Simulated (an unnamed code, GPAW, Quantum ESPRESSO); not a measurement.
# Angle-resolved view of bilayer T-SnO2

How far below the vacuum do the levels of bilayer T-SnO2 lie, and where along the normal do they sit? Spin–orbit coupling is left out of the bands unless a step names it.

Main program and level: unnamed code, Quantum ESPRESSO 7.5 and GPAW 26.7.0; DFT, LDA, plane-wave PAW, default files, scalar-relativistic, in the first sound run; inputs show where later runs differ.

### Step 1. The starting structure

Symmetry: R-3m, No. 166, trigonal system. The conventional cell has a = 3.234 Å, b = 3.234 Å, c = 14.402 Å, α = 90.00°, β = 90.00°, γ = 120.00°. Sn has 6 O at 2.13 Å nearest. Nearest to O lie 3 Sn at 2.13 Å. Farther neighbours and most contacts between anions are not listed.

Coordinates:

```cif
data_structure
_symmetry_space_group_name_H-M 'P 1'
_symmetry_Int_Tables_number 1
_cell_length_a 5.1510
_cell_length_b 5.1510
_cell_length_c 5.1510
_cell_angle_alpha 36.594
_cell_angle_beta 36.594
_cell_angle_gamma 36.594
_cell_volume 43.49
loop_
_atom_site_label
_atom_site_type_symbol
_atom_site_fract_x
_atom_site_fract_y
_atom_site_fract_z
_atom_site_occupancy
Sn1 Sn 0.50000 0.50000 0.50000 1
O2 O 0.76283 0.76283 0.76283 1
O3 O 0.23717 0.23717 0.23717 1
```

### Step 2. The crystal that the slab is cut from

The crystal itself, as given and without relaxation, is the reference for what the surface changes.

Input file input.yaml:

```yaml
crystal:
  lattice:
    - [1.6170930752, 0.9336291223, 4.800592584]
    - [-1.6170930752, 0.9336291223, 4.800592584]
    - [0.0, -1.8672582446, 4.800592584]
  atoms:
    - { symbol: Sn, position: [0.5, 0.5, 0.5] }
    - { symbol: O, position: [0.76283, 0.76283, 0.76283] }
    - { symbol: O, position: [0.23717, 0.23717, 0.23717] }
kpoints:
  mp_grid: { grid: [10, 10, 10] }
scf:
  occupations: { method: fermi_dirac, width: 0.02 }
  n_extra_bands: 12
hamiltonian:
  xc: lda
  pseudopotentials: { kind: paw }
output:
  forces: true
  stress: true
  efg: { contact_densities: true }
  dos:
    projected: true
    de: 0.05
    e_range: [-30, 12]
    nscf_kmesh: { grid: [14, 14, 14] }
```

Run with:

```console
> dft run input.yaml --threads 4 --pin off --max-ram 12288MiB --backend cpu --events-out ev --progress --plain --runs-dir out
```

Numbers of over 12 decimals in the logs are rounded to 6 here.

Log:

```text
basis.fft_grid_basis auto: the FFT boxes are laid along the combinations [[1, 0, -1], [0, 1, -1], [0, 0, 1]] of the cell's own vectors, 3.234, 3.234 and 5.151 Å long. The dense box has 24×24×36 points. Along the cell's own vectors, as sized, it would have 36×36×36, 2.25 times as many. Of the 12 symmetry operations that the crystal satisfies within crystal.symmetry.tolerance (time reversal apart; of a slab, those that [...]
scf.n_extra_bands = 12 over 13 filled bands (N_el = 26.0): the run solves 25 bands
Sn: output.efg is read without spin–orbit coupling, which moves field gradients at and beside such atoms by some per cent and up to a factor of two; PAW files take it under magnetization.noncollinear and magnetization.spin_orbit
Engine: dft, x86_64-unknown-linux-gnu
Pseudopotentials: kind: paw
Pseudopotential: Sn, paw, valence charge 14, recommended cutoff 420 eV (normal), Sn.paw
Pseudopotential: O, paw, valence charge 6, recommended cutoff 420 eV (normal), O.paw
Functional definition: SPW92
  exchange = slater_x
  correlation = pw_c
Crystal: 3 atoms, lattice volume = 43.487 Å³
Basis set: ecut = 420 eV, 863 PW (Γ), FFT grids on a1−a3, a2−a3, a3
Bands: 25, of which v1, the nominal top of the filled ones, is band 13 counted from 1 (12 counted from 0)
Symmetry: 12 space group operations
Space group: R-3m (ITA 166), of the structure as read, at distance tolerance 3.5e-5 Å
k-points: 116 of 1000
Non-local potential: Sn, projectors of the file, l = 0: 2, l = 1: 2, l = 2: 2, l = 3: 2
Non-local potential: O, projectors of the file, l = 0: 2, l = 1: 2, l = 2: 1
PAW form: soft (Blöchl's): semilocal exchange-correlation on the pseudo side does not see the compensation charge
PAW frozen core: Sn, regenerated for the run's functional, and the local potential with it (the file was generated under x = pbe(κ = 0.804, μ = 0.219515), c = pbe(β = 0.066725))
PAW frozen core: O, regenerated for the run's functional, and the local potential with it (the file was generated under x = pbe(κ = 0.804, μ = 0.219515), c = pbe(β = 0.066725))
PAW one-centre angular grid: Sn, 590 points (default); XC on 64 Gauss nodes
PAW one-centre angular grid: O, 110 points (default); XC on 64 Gauss nodes
Initial density: superposition of atomic densities (neutral atoms: chi_scale 0, normalization atom), corrected by the library's trained network
Initial wavefunctions: pseudopotential atomic-orbital guess
Functional: x = slater, c = lda
SCF iter   1: F=—  HF=-6989.508367 eV  |F-HF|=—  |Δ(HF+E_count)|=         —  Δρ=1.69e-2  dr2=1.11e-1  ethr=1.77e-3  ⟨swp⟩=6.1  Hψ=14703  notcnv=0  defer=58
preconditioner: auto → none  [insulator: Δε(μ)=1.614 eV  Ē_g=25.669 eV  σ=0.020 eV  W_gap=1.00  n_scr=14 (ndim 8)  ℏωp=28.7 eV  f_vac=0.168  D(μ)=0.00/eV (n_scr^D=0)  ε∞_Penn≈2.3]
SCF iter   2: F=—  HF=-6989.485061 eV  |F-HF|=—  |Δ(HF+E_count)|=   2.33e-2  Δρ=1.03e-2  dr2=3.08e-2  ethr=4.26e-4  ⟨swp⟩=2.3  Hψ=5203  notcnv=0  defer=643
SCF iter   3: F=—  HF=-6989.475729 eV  |F-HF|=—  |Δ(HF+E_count)|=   9.33e-3  Δρ=1.99e-3  dr2=9.36e-4  ethr=1.19e-4  ⟨swp⟩=2.1  Hψ=3645  notcnv=0  defer=643
SCF iter   4: F=—  HF=-6989.475391 eV  |F-HF|=—  |Δ(HF+E_count)|=   3.38e-4  Δρ=4.34e-4  dr2=3.30e-5  ethr=3.60e-6  ⟨swp⟩=2.4  Hψ=3736  notcnv=0  defer=643
SCF iter   5: F=—  HF=-6989.475378 eV  |F-HF|=—  |Δ(HF+E_count)|=   1.28e-5  Δρ=3.47e-5  dr2=2.78e-7  ethr=1.27e-7  ⟨swp⟩=2.3  Hψ=3182  notcnv=0  defer=643
SCF iter   6: F=-6989.475378 eV  HF=-6989.475378 eV  |F-HF|=6.21e-9  |Δ(HF+E_count)|=   6.63e-9  Δρ=1.08e-5  dr2=1.82e-8  ethr=3.85e-10  ⟨swp⟩=8.8  Hψ=14803  notcnv=0
SCF 1 converged in 6 iterations: F = -6989.475378 eV  dr2 = 1.82e-8
  greatest PAW one-centre occupation: 0.997 electrons in one spin orbital (limit 2), on the Sn atom at site 0 (counted from 0), in its partial waves of l = 2
NSCF: frozen V_eff on 288 k-points
SCF converged after 6 iterations
Free energy (F): -6989.475378 eV
Harris-Foulkes:  -6989.475378 eV  (|F-HF|=6.21e-9)
Internal energy: -6989.475378 eV  (E = F + TS)
E sigma→0 (E₀):  -6989.475378 eV
Fermi energy:    6.631538 eV
--- Per-component energies (eV) ---
  E_band       = -141.053951
  E_kinetic    = 535.378371
  E_local      = -1983.106459  (includes V_loc(G=0)·N_el)
  E_nonlocal   = 74.337447
  E_hartree    = 978.314997
  E_xc         = -520.230749
  E_vxc        = -281.079915  (∫ρ·V_xc dr)
  E_paw        = -4298.294420  (= ΣΔE_a)
  E_vpaw       = -443.220384  (= ΣTr[D̂ρ^β])
  E_aug_tail   = 0.004890  (compensation charges beyond the density's cutoff)
  E_ewald      = -1776.498197
  E_core_change = 0.618741  (= ΣΔE_core)
  E_smearing   = -0.000000  (= −TS)
  E_closure    = 0.000000  (closes the sum)
  Σ components = -6989.475378   (vs F -6989.475378, Δ=0.00e0)
--- Forces (eV/Å), atoms counted from 1 ---
  atom   1  Sn     0.00000000     0.00000000     0.00000000
  atom   2  O      0.00000000     0.00000000     0.67592871
  atom   3  O     -0.00000000    -0.00000000    -0.67592871
  max |Σ_I F_I| component: 4.63e-18 eV/Å
--- Stress (GPa, compression-positive) ---
      -10.023617       0.000000      -0.000000
       -0.000000     -10.023617       0.000000
       -0.000000       0.000000      -7.363608
  P = ⅓ Tr σ = -9.1369 GPa (-91.369 kbar)
--- PAW observables at the nuclei: V_zz in 10²¹ V/m², potentials from the cell's mean, atoms counted from 1 ---
  atom   1  Sn V_zz =   +12.413865   η = 0.0000   by run symmetry: allowed
            electrostatic potential = -8170.383843 V   contact ρ = 1231336.032351 e/Å³
  atom   2  O  V_zz =    -6.717126   η = 0.0000   by run symmetry: allowed
            electrostatic potential = -623.269184 V   contact ρ = 2127.307744 e/Å³
  atom   3  O  V_zz =    -6.717126   η = 0.0000   by run symmetry: allowed
            electrostatic potential = -623.269184 V   contact ρ = 2127.307744 e/Å³
--- Band table (eV; the first three rows and the last of 116) ---
  k-point 0: bands = [... 9 lower, 4.4185, 4.8113, 4.8113, 5.5850, 7.4776, 11.2130, 16.4689, 16.4689, ... 8 higher]
  k-point 1: bands = [... 9 lower, 4.1588, 4.5523, 4.9252, 5.6450, 8.1018, 11.6089, 15.5133, 16.6816, ... 8 higher]
  k-point 2: bands = [... 9 lower, 3.6832, 4.0498, 5.0334, 5.6351, 9.2797, 12.4723, 14.5218, 17.1936, ... 8 higher]
  k-point 115: bands = [... 9 lower, 4.3559, 4.3961, 4.8611, 4.8611, 8.7631, 11.1559, 16.6445, 16.6445, ... 8 higher]
```

Run time: 4.2 s. Hardware: 4 threads of Intel Xeon Platinum 8559C (Emerald Rapids), shared host; peak memory 0.48 GiB.

This step gave:

```
free energy                                    : -6989.4754 eV
Fermi energy                                   : 6.632 eV
symmetry operations                            : 12
pressure                                       : -9.137 GPa
gap on the k-mesh                              : 1.770 eV
zero of energy                                 : valence-band maximum
share of occupied states in no projected shell : 0.0049 of the occupied states in the window
```

The DOS has structure finer than the step of the table below, so its rows give means over 1 eV, whole bins alone (the curve runs from -21.9 to 12.9 eV). Peaks (eV: height): total -20.3: 5.28, -19.5: 24.3, -14.9: 5.26, -0.6: 5.89; O 2p -4.0: 2.03, -1.6: 2.40, -0.6: 5.73, -0.1: 4.72; Sn 5p -4.0: 0.618, 7.5: 0.765, 9.6: 1.17, 11.4: 1.52; Sn 5s -17.6: 0.213, -6.4: 1.02, 5.1: 0.831; O 2s -20.3: 0.701, -16.5: 1.33, -14.9: 4.10.

Table of DOS by E, zero at the valence-band maximum; means over each step; values in states/eV/cell:

| E (eV) | total | O 2p | Sn 5p | Sn 5s | O 2s | Sn 4d |
| --- | --- | --- | --- | --- | --- | --- |
| -21 | 0 | 0 | 0 | 0 | 0 | 0 |
| -20 | 7.63 | 0.0720 | 0.0395 | 0.0154 | 0.298 | 7.20 |
| -19 | 2.37 | 0.00363 | 0.00255 | 3.7e-4 | 0.00222 | 2.37 |
| -18 | 0.154 | 0.00260 | 0.00945 | 0.0365 | 0.0905 | 0.0148 |
| -17 | 1.08 | 0.0193 | 0.196 | 0.109 | 0.695 | 0.0542 |
| -16 | 0.984 | 0.0111 | 0.182 | 0.0119 | 0.718 | 0.0572 |
| -15 | 1.78 | 0.00926 | 0.119 | 0.0235 | 1.39 | 0.234 |
| -14 | 0 | 0 | 0 | 0 | 0 | 0 |
| -13 | 0 | 0 | 0 | 0 | 0 | 0 |
| -12 | 0 | 0 | 0 | 0 | 0 | 0 |
| -11 | 0 | 0 | 0 | 0 | 0 | 0 |
| -10 | 0 | 0 | 0 | 0 | 0 | 0 |
| -9 | 0 | 0 | 0 | 0 | 0 | 0 |
| -8 | 0 | 0 | 0 | 0 | 0 | 0 |
| -7 | 0.125 | 0.0645 | 5.2e-5 | 0.0577 | 0.00225 | 2.3e-4 |
| -6 | 1.18 | 0.610 | 0.00156 | 0.488 | 0.0707 | 0.00425 |
| -5 | 0.438 | 0.227 | 8.0e-4 | 0.143 | 0.0631 | 0.00108 |
| -4 | 1.72 | 1.19 | 0.340 | 0.0632 | 0.107 | 0.00751 |
| -3 | 1.81 | 1.43 | 0.297 | 0.00554 | 0.0477 | 0.00900 |
| -2 | 1.71 | 1.47 | 0.171 | 0.00453 | 0.0292 | 0.00820 |
| -1 | 2.84 | 2.69 | 0.0667 | 0.00227 | 0.0190 | 0.0275 |
| 0 | 2.18 | 2.12 | 0.00788 | 0.00257 | 0.00631 | 0.0125 |
| 1 | 0 | 0 | 0 | 0 | 0 | 0 |
| 2 | 0.0259 | 0.00902 | 8.5e-4 | 0.0115 | 0.00384 | 3.6e-5 |
| 3 | 0.165 | 0.0668 | 0.00771 | 0.0665 | 0.0203 | 2.0e-4 |
| 4 | 0.365 | 0.161 | 0.0164 | 0.147 | 0.0341 | 3.2e-4 |
| 5 | 1.18 | 0.534 | 0.0135 | 0.556 | 0.0372 | 7.9e-4 |
| 6 | 0.507 | 0.153 | 0.165 | 0.134 | 0.0356 | 2.8e-4 |
| 7 | 0.884 | 0.0847 | 0.641 | 0.0125 | 0.108 | 5.8e-4 |
| 8 | 0.674 | 0.0891 | 0.478 | 0.00705 | 0.0669 | 4.0e-4 |
| 9 | 1.22 | 0.218 | 0.813 | 0.0517 | 0.0657 | 7.0e-4 |
| 10 | 1.01 | 0.214 | 0.678 | 0.0166 | 0.0290 | 3.2e-4 |
| 11 | 1.50 | 0.175 | 0.744 | 0.00818 | 0.0121 | 1.9e-4 |
| 12 | 2.48 | 0.168 | 0.626 | 0.00746 | 0.00600 | 1.4e-4 |

The spectra weight each projected shell by its atomic cross section (Dirac–Hartree–Slater) and angular factor, for unpolarised light with the analyser at 45° from the beam. Broadening, on top of any smearing of the DOS itself: a Gaussian of 0.2 eV and a Lorentzian of 0.1 eV plus 0.08 times the binding energy (full widths), Fermi edge at 300 K. Curves are cut 10 eV under the photon energy, above any shell that the free atom's threshold puts out of reach, or at the lower edge of the window: 11.2 eV at 21.2 eV, 21.9 eV at 60 eV, 21.9 eV at 250 eV, 21.9 eV at 1486.7 eV and 21.9 eV at 5414.7 eV. Dipole terms alone, which is rough above 3 keV; no background, satellites or final-state effects.

Share of each shell in the spectrum's area (%), by photon energy:

| shell | 21.2 eV | 60 eV | 250 eV | 1486.7 eV | 5414.7 eV |
| --- | --- | --- | --- | --- | --- |
| Sn 5s | 0.0 | 0.1 | 0.7 | 1.3 | 5.3 |
| Sn 5p | 1.8 | 0.1 | 0.6 | 1.2 | 3.5 |
| Sn 4d | 0.0 | 81.0 | 65.5 | 88.4 | 81.9 |
| O 2s | 0.0 | 2.4 | 15.0 | 7.3 | 8.7 |
| O 2p | 98.2 | 16.4 | 18.2 | 1.7 | 0.6 |

### Step 3. Relaxation

System of this step: SnO2. The cell holds 6 atoms: 4 O and 2 Sn. Cell: a = 3.234 Å, b = 3.234 Å, c = 21.831 Å, α = 90.0°, β = 90.0°, γ = 120.0°. It derives from SnO2. How the cell was made: sheets cut from a layered crystal; 2 sheets. Regions: L1, 1 atom (1 O); L2, 1 atom (1 Sn); L3, 1 atom (1 O); mid, 1 atom (1 O); rest, 2 atoms (1 Sn and 1 O). Vacuum lies along c.

The cut or typed positions aren't at rest, and spectra shift with geometry, so the relaxation comes first. A dispersion term is on, which sets the spacing of the sheets. Its parameters are those fitted for PBE, a rough choice beside LDA, which binds strongly by itself.

Input file input.yaml:

```yaml
crystal:
  lattice:
    - [3.23418615, 0.0, 0.0]
    - [-1.617093075, 2.800887367, 0.0]
    - [0.0, 0.0, 21.8313392589]
  atoms:
    - { symbol: O, position: [0.666666667, 0.333333333, 0.656457173] }
    - { symbol: Sn, position: [0.0, 1.0, 0.609947276] }
    - { symbol: O, position: [0.333333333, 0.666666667, 0.56343738] }
    - { symbol: O, position: [0.0, 0.0, 0.43656262] }
    - { symbol: Sn, position: [0.333333333, 0.666666667, 0.390052724] }
    - { symbol: O, position: [0.666666667, 0.333333333, 0.343542827] }
kpoints:
  mp_grid: { grid: [6, 6, 1] }
scf:
  occupations: { method: fermi_dirac, width: 0.02 }
  n_extra_bands: 8
hamiltonian:
  xc: lda
  pseudopotentials: { kind: paw }
  dispersion: d3bj
output:
  forces: true
  write_potential: true
  volumetric_format: []
relax:
  f_tol: 0.03
  max_steps: 45
```

Log:

```text
Warning: the engine holds no damping parameters fitted to this dispersion correction and functional, so the run takes those fitted to pbe (hamiltonian.dispersion, under Limitations)
[...]
Crystal: 6 atoms, lattice volume = 197.761 Å³
Basis set: ecut = 420 eV, 3949 PW (Γ)
Bands: 34, of which v1, the nominal top of the filled ones, is band 26 counted from 1 (25 counted from 0)
Symmetry: 12 space group operations
[...]
k-points: 7 of 36
[...]
SCF iter   1: F=—  HF=-13979.785098 eV  |F-HF|=—  |Δ(HF+E_count)|=         —  Δρ=1.14e-2  dr2=2.34e-1  ethr=1.77e-3  ⟨swp⟩=10.3  Hψ=1370  notcnv=0
[...]
SCF iter   6: F=-13979.719751 eV  HF=-13979.719755 eV  |F-HF|=4.16e-6  |Δ(HF+E_count)|=   3.59e-5  Δρ=7.26e-5  dr2=5.89e-6  ethr=4.33e-8  ⟨swp⟩=14.9  Hψ=2618  notcnv=0
SCF 1 converged in 6 iterations: F = -13979.719751 eV  dr2 = 5.89e-6
[...]
relax step   1: F+E_penalty+E_count = -13979.71975094 eV  Δ(F+E_penalty+E_count) = +0.000e0 eV  max|allowed force component| = 7.510e-1 eV/Å  Δτ_max = 0.0000 Å  (6 SCF iters, dr2 threshold 2.25e-5 eV, accepted)
[...]
iter 1 solved again at ethr=6.63e-4 eV; its pass at ethr=3.10e-3 eV (dr2=3.45e-1 eV) is discarded
[...]
SCF iter   7: F=-13979.872351 eV  HF=-13979.872350 eV  |F-HF|=8.22e-7  |Δ(HF+E_count)|=   7.61e-6  Δρ=5.73e-5  dr2=2.33e-6  ethr=4.26e-8  ⟨swp⟩=13.7  Hψ=2480  notcnv=0
SCF 2 converged in 7 iterations: F = -13979.872351 eV  dr2 = 2.33e-6
relax step   2: F+E_penalty+E_count = -13979.87235126 eV  Δ(F+E_penalty+E_count) = -1.526e-1 eV  max|allowed force component| = 1.143e-1 eV/Å  Δτ_max = 0.1948 Å  (7 SCF iters, dr2 threshold 3.52e-5 eV, accepted)
[...]
SCF iter   9: F=-13979.978471 eV  HF=-13979.978471 eV  |F-HF|=4.25e-9  |Δ(HF+E_count)|=   9.17e-9  Δρ=2.96e-6  dr2=7.65e-9  ethr=1.92e-10  ⟨swp⟩=11.7  Hψ=1939  notcnv=0
SCF 3 converged in 9 iterations: F = -13979.978471 eV  dr2 = 7.65e-9
relax step   3: F+E_penalty+E_count = -13979.97847080 eV  Δ(F+E_penalty+E_count) = -1.061e-1 eV  max|allowed force component| = 1.491e-1 eV/Å  Δτ_max = 0.1962 Å  (9 SCF iters, accepted)
[...]
relax step   4: F+E_penalty+E_count = -13980.01190439 eV  Δ(F+E_penalty+E_count) = -3.343e-2 eV  max|allowed force component| = 2.819e-1 eV/Å  Δτ_max = 0.1943 Å  (7 SCF iters, dr2 threshold 1.39e-6 eV, accepted)
[...]
relax step   5: F+E_penalty+E_count = -13980.01943530 eV  Δ(F+E_penalty+E_count) = -7.531e-3 eV  max|allowed force component| = 7.297e-2 eV/Å  Δτ_max = 0.0412 Å  (6 SCF iters, dr2 threshold 7.95e-5 eV, accepted)
SCF iter   1: F=—  HF=-13980.020017 eV  |F-HF|=—  |Δ(HF+E_count)|=         —  Δρ=8.43e-4  dr2=6.33e-4  ethr=1.20e-5  ⟨swp⟩=4.9  Hψ=709  notcnv=0  defer=27
[...]
SCF iter   6: F=-13980.019720 eV  HF=-13980.019720 eV  |F-HF|=2.84e-8  |Δ(HF+E_count)|=   2.59e-7  Δρ=6.07e-6  dr2=3.82e-8  ethr=1.92e-10  ⟨swp⟩=10.0  Hψ=2046  notcnv=0
SCF 6 converged in 6 iterations: F = -13980.019720 eV  dr2 = 3.82e-8
relax step   6: F+E_penalty+E_count = -13980.01972004 eV  Δ(F+E_penalty+E_count) = -2.847e-4 eV  max|allowed force component| = 1.292e-3 eV/Å  Δτ_max = 0.0081 Å  (6 SCF iters, accepted)
NSCF: frozen V_eff on 7 k-points
the band table was solved once a step of the walk had ended and its energy, with any forces and stress, was formed, with the checks that follow a solve (1541 applications of the Hamiltonian). They found nothing against the state; the energy, forces and stress were not computed again (output.eigenvalues in the input reference)
WARN: The output density's exchange-correlation potential varies sharply where the density is thin. Do not read a vacuum level from v_tot or v_xc, or from such a field of the output density. On a cell that repeats whose density bears no net charge and no dipole along the vacuum's axis use v_es (v_loc + v_h of the components); under efield.dipole_correction with no amplitude use v_es + v_field, which holds any externa [...]
SCF converged after 6 iterations
Free energy (F): -13980.019720 eV
[...]
Internal energy: -13980.019720 eV  (E = F + TS)
E sigma→0 (E₀):  -13980.019720 eV
Fermi energy:    -1.057146 eV
[...]
--- Forces (eV/Å), atoms counted from 1 ---
  atom   1  O     -0.00000000    -0.00000000     0.00129170
  atom   2  Sn    -0.00000000     0.00000000    -0.00108541
  atom   3  O      0.00000000     0.00000000    -0.00032994
  atom   4  O     -0.00000000    -0.00000000     0.00032994
  atom   5  Sn     0.00000000    -0.00000000     0.00108541
  atom   6  O      0.00000000     0.00000000    -0.00129170
  max |Σ_I F_I| component: 9.25e-18 eV/Å
--- Band table (eV; the first three rows and the last of 7) ---
  k-point 0: bands = [... 22 lower, -3.2420, -3.1558, -3.1558, -2.4766, -0.0512, 1.2647, 3.3835, 3.8337, ... 4 higher]
  k-point 1: bands = [... 22 lower, -3.0403, -2.8244, -2.6989, -2.1956, 1.2872, 1.9751, 4.1649, 4.5304, ... 4 higher]
  k-point 2: bands = [... 22 lower, -2.9325, -2.6637, -2.5930, -2.1976, 2.7785, 3.0554, 4.6292, 5.4893, ... 4 higher]
  k-point 6: bands = [... 22 lower, -2.5574, -2.4612, -2.4612, -2.1934, 4.0197, 4.0197, 7.2836, 7.2836, ... 4 higher]
--- Relaxed structure (6 steps of the walk, 6 accepted, 0 SCFs on fresh bases) ---
  F+E_penalty+E_count = -13980.01972004 eV   max|allowed force component| = 1.292e-3 eV/Å
  atoms:
    - { symbol: O, position: [0.666667, 0.333333, 0.631332] }
    - { symbol: Sn, position: [5.551115123125783e-17, 1.0, 0.587401] }
    - { symbol: O, position: [0.333333, 0.666667, 0.544710] }
    - { symbol: O, position: [1.403474033173458e-17, 0, 0.455290] }
    - { symbol: Sn, position: [0.333333, 0.666667, 0.412599] }
    - { symbol: O, position: [0.666667, 0.333333, 0.368668] }
```

Run time: 3.1 s. Hardware: 4 threads; peak memory 0.55 GiB; 11 s of CPU time.

Step by step:

| step | energy less that of the first step (eV) | largest force component (eV/Å) |
| --- | --- | --- |
| 1 | 0.0000 | 0.7510 |
| 2 | -0.1526 | 0.1143 |
| 3 | -0.2587 | 0.1491 |
| 4 | -0.2922 | 0.2819 |
| 5 | -0.2997 | 0.0730 |
| 6 | -0.3000 | 0.0013 |

Forces are held to the 12 operations that the run works with; a distortion that breaks them can't arise in this run.

The atoms that moved most (Å):

| atom | dx | dy | dz | length |
| --- | --- | --- | --- | --- |
| O6 | 0.000 | 0.000 | 0.549 | 0.549 |
| O1 | 0.000 | 0.000 | -0.549 | 0.549 |
| Sn2 | 0.000 | 0.000 | -0.492 | 0.492 |
| Sn5 | 0.000 | 0.000 | 0.492 | 0.492 |
| O3 | 0.000 | 0.000 | -0.409 | 0.409 |
| O4 | 0.000 | 0.000 | 0.409 | 0.409 |

Final coordinates:

```xyz
6
Lattice="3.2342 0.0000 0.0000 -1.6171 2.8009 0.0000 0.0000 0.0000 21.8313" Properties=species:S:1:pos:R:3
O     1.6171    0.9336   13.7828
Sn   -1.6171    2.8009   12.8238
O     0.0000    1.8673   11.8917
O     0.0000    0.0000    9.9396
Sn    0.0000    1.8673    9.0076
O     1.6171    0.9336    8.0485
```

A gap read on the k-mesh alone can miss the band edges.

Numbers from this step:

- free energy: -13980.0197 eV
- Fermi energy: -1.057 eV
- gap on the k-mesh: 2.062 eV
- ionisation potential, upper face: 8.339 eV
- upper vacuum level less the lowest empty level (Kohn–Sham affinity): 6.277 eV
- ionisation potential, lower face: 8.339 eV

Moves this large partly reflect the lattice, which isn't this functional's own: the parent crystal stands at -9.1 GPa.

[end of part 1 of 6]

[Logs are printed without paths, hosts, clocks, repeated set-up lines and the standing remarks that a program may print on its own settings, such as how far it seeks lower states.]

[Hosts, paths, dates, database ids (printed as entryN), source tags and the programs' standing remarks are cut or masked in the printed files.]

[Maps of the electrostatic potential energy from the unnamed code leave out the sawtooth potential of an applied field or a dipole correction, so their vacuum need not be flat; work functions include it.]
